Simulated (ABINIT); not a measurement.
Two runs on AlP (P6_3mc).

```xyz
4
Lattice="3.8635 0.0000 0.0000 -1.9317 3.3459 0.0000 0.0000 0.0000 6.3414" Properties=species:S:1:pos:R:3 pbc="T T T"
Al    0.0000    2.2306    0.0004
Al    1.9317    1.1153    3.1712
P     0.0000    2.2306    2.3776
P     1.9317    1.1153    5.5483
```

The cell and positions are those that the Materials Project relaxed with its own functionals (PBE, PBE+U or r2SCAN), kept fixed. This is not the form that AlP usually takes at ambient conditions.

The first (ABINIT, G0W0 on LDA, norm-conserving files, 3×3×2 mesh, 83 bands, screening to 106.1 eV, Godby-Needs plasmon pole) moved the gap on the mesh from 2.10 eV to 2.89 eV.

Question: What gap does the second give (ABINIT, evGW0 on LDA, norm-conserving files, 3×3×2 mesh, 83 bands, screening to 106.1 eV, Godby-Needs plasmon pole, carried to self-consistency)?

3.01 eV, that is +0.12 eV from the first. Updating the levels in G widens the gap a little.

A denser mesh or path gives a starting gap of 1.81 eV: the GW mesh misses a band edge, so its gaps are not the fundamental one.

The 3×3×2 mesh is coarse for this cell, which bears on the long-range parts of exchange and screening.

Wall times in the study that this comes from, which may hold more runs than are used here (ABINIT, LDA, AlP, 4 atoms, cutoff 18 Ha), all on 4 MPI ranks of Arm Neoverse V2, shared host:

| run | k-mesh | bands | screening cutoff | frequencies | runs | wall time |
| --- | --- | --- | --- | --- | --- | --- |
| SCF | 6×6×4 | – | – | – | 1 | 6 s |
| states at fixed density | 3×3×2 | 91 | – | – | 1 | 12 s |
| screening | 3×3×2 | 83 | 3.9 Ha | plasmon pole | 1 | 4.5 s |
| G0W0 self-energy | 3×3×2 | 83 | 3.9 Ha | plasmon pole | 1 | 4.2 s |
| evGW0 self-energy, one cycle | 3×3×2 | 83 | 3.9 Ha | plasmon pole | 4 | 40 s each |

Each time is that of one step. Some steps read the files of earlier runs, which need not all be listed here.

[Paths, hosts, dates, memory and timing lines, banners, echoed tables and standing remarks are left out of the program output.]

[Logs are printed without paths, hosts, clocks, repeated set-up lines and the standing remarks that a program may print on its own settings, such as how far it seeks lower states.]

[Runs of the session that timed out or met a known fault of the program may be left out.]

[Hosts, paths, dates, database ids (printed as entryN), source tags and the programs' standing remarks are cut or masked in the printed files.]

[G0W0 gaps are taken among the corrected bands and points alone; a level outside them can change the order at an edge.]

[Where the unnamed code stands beside ABINIT at settings called matched, ABINIT's density can come from a denser mesh and the files from another edition; pairs whose starting gaps differed by over 0.03 eV were left out, so agreement reads better than it is.]
